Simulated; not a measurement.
## SiC (Moissanite 3C, F-43m): free strain along [-110] against strain, fitted and tested on a withheld row

System: SiC (Moissanite 3C, F-43m), 1 C and 1 Si in the cell. From the study “SiC (Moissanite 3C, F-43m): modes against uniaxial strain along [110]”.

Method: DFT LDA, scalar-relativistic, plane waves, PAW; PAW set soft_1. Settings shared by all rows: cutoff 420 eV. The PAW files were made for PBE; the program adapts parts of them to the functional of the run, but their partial waves stay those of PBE, an approximation that was not tested in this session. Only the zone centre was solved, so an instability at another wavevector cannot show here.

Stress is positive in compression; energies are extrapolated to zero smearing, and E0 is that at rest; the edges not held and the atoms are relaxed in each cell.

The table, with one value held back:

```tsv
strain (%)	free strain along [-110] (%)
-4	-0.2459
-3	?
-2	-0.1235
-1	-0.0618
0	0.0000
1	0.0619
2	0.1226
3	0.1840
4	0.2459
```

**Question.** Fit the rows given and predict the free strain along [-110] at strain = -3 %.

**Law.** A free edge answers a strain in proportion at first, so a cubic holds the ratio and its change. In symbols, y = c0 + c1 x + c2 x² + c3 x³, both in %, with free strain along [-110] in %.

**Fit.** Least squares on 8 rows gives c0 = -1.6954e-4, c1 = 0.061566, c2 = 8.3162e-7 and c3 = -6.8448e-6.

```tsv
strain (%)	computed	fit	computed − fit
-4	-0.2459	-0.24598	0.00008
-2	-0.1235	-0.12324	-0.00026
-1	-0.0618	-0.06173	-0.00007
0	0.0000	-0.00017	0.00017
1	0.0619	0.06139	0.00051
2	0.1226	0.12291	-0.00031
3	0.1840	0.18435	-0.00035
4	0.2459	0.24567	0.00023
```

At zero strain the ratio is −c1 = -0.0616, the Poisson ratio for this pair of directions.

**Prediction.** At strain = -3 % the law predicts -0.18468 %. The computed value is -0.1847 %, within one unit of its last digit of the prediction. The row lies between fitted rows, so this is an interpolation. The miss is of the size of the rounding of the printed values.

Measured cost of this study's runs, whether or not they are used above (LDA, SiC, 2 atoms, cutoff 420 eV), all on 4 threads of Arm Neoverse V2, shared host:

| run | k-mesh | runs | wall time |
| --- | --- | --- | --- |
| cell relaxation | 10×10×10 | 1 | 1.7 s |
| cell relaxation | 12×12×12 | 9 | 1.7 to 9.9 s each |
| DFPT phonons | 12×12×12 | 9 | 7.3 to 9.1 s each |

[Logs are printed without paths, hosts, clocks, repeated set-up lines and the standing remarks that a program may print on its own settings, such as how far it seeks lower states.]

[Hosts, paths, dates, database ids (printed as entryN), source tags and the programs' standing remarks are cut or masked in the printed files.]
